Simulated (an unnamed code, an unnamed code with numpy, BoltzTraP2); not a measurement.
# AlN: Seebeck coefficient, 600 K against p-type doping, fitted and tested on a withheld row

System: AlN, 1 Al and 1 N in the cell, space group Fm-3m. Cell as run: a = 2.836, b = 2.836, c = 2.836 Å, angles 60.0, 60.0, 60.0°, 2 atoms. From the study “Band extrema and thermoelectric coefficients of AlN”.

Method: DFT LDA, scalar-relativistic, plane waves, PAW (unnamed code). Settings shared by all rows: cutoff 420 eV. Semilocal functionals usually give gaps that are too small, and light masses that are too light along with them. Without spin–orbit coupling the valence top is threefold; the coupling would split off one band and change the heavy-hole masses.

Boltzmann transport in rigid bands with a constant relaxation time, without phonon drag. Mean of the diagonal.

The table, with one value held back:

| p-type doping (cm⁻³) | Seebeck coefficient, 600 K (μV/K) |
| --- | --- |
| 1.000e17 | 931.5 |
| 1.000e18 | 733.1 |
| 3.000e18 | 638.4 |
| 1.000e19 | 534.8 |
| 3.000e19 | 440.4 |
| 1.000e20 | ? |
| 3.000e20 | 245.9 |
| 1.000e21 | 153.0 |

Choose a law, fit it, and give the withheld Seebeck coefficient, 600 K (p-type doping = 1.000e20 cm⁻³).

**Law.** For a non-degenerate semiconductor the Seebeck coefficient moves by (k/e) ln 10 = 198 μV/K for each decade of carriers, a straight line in log10 n. Only rows with |S| over 200 μV/K (a picked bound, near the onset of degeneracy) and past any maximum of |S| are used. In symbols, S = c0 + c1 log10 n, with Seebeck coefficient, 600 K in μV/K.

**Fit.** Least squares on 6 rows: the means are 18.7385 for log10 n and 587.35 for the value; the sums about the means are Sxx = 7.27229 and Sxy = -1435.17. So c1 = Sxy/Sxx = -197.347 and c0 = 587.35 − c1 × 18.7385 = 4285.34.

| p-type doping (cm⁻³) | log10 n | computed | fit | computed − fit |
| --- | --- | --- | --- | --- |
| 1.000e17 | 17 | 931.5 | 930.44 | 1.06 |
| 1.000e18 | 18 | 733.1 | 733.09 | 0.01 |
| 3.000e18 | 18.477 | 638.4 | 638.96 | -0.56 |
| 1.000e19 | 19 | 534.8 | 535.75 | -0.95 |
| 3.000e19 | 19.477 | 440.4 | 441.61 | -1.21 |
| 3.000e20 | 20.477 | 245.9 | 244.27 | 1.63 |

The slope is -197 μV/K a decade, 99 % of the non-degenerate 198.

**Prediction.** At p-type doping = 1.000e20 cm⁻³, log10 n = 20, so the law predicts 338.40 μV/K. The computed value is 337.6 μV/K, 0.80 below the prediction (0.2 % of it). The row lies between fitted rows, so this is an interpolation. The miss is smaller than the rms residual of the fit, 1.04.

Measured cost of this study's runs, whether or not they are used above (unnamed code, LDA, AlN, 2 atoms, cutoff 420 eV), all on 2 threads of Arm Neoverse V2, shared host:

| run | k-mesh | dense mesh | runs | wall time |
| --- | --- | --- | --- | --- |
| SCF | 8×8×8 | – | 1 | 0.78 s |
| cell relaxation | 8×8×8 | – | 1 | 0.99 s |
| cell relaxation | 10×10×10 | – | 2 | 0.65 to 1.1 s each |
| SCF | 10×10×10 | – | 1 | 0.89 s |
| SCF, dense-mesh levels and bands, from a saved state | 10×10×10 | 24×24×24 | 1 | 1.5 s |
| SCF and states at listed k-points, from a saved state | 10×10×10 | – | 1 | 0.74 s |

[Hosts, paths, dates, database ids (printed as entryN), source tags and the programs' standing remarks are cut or masked in the printed files.]
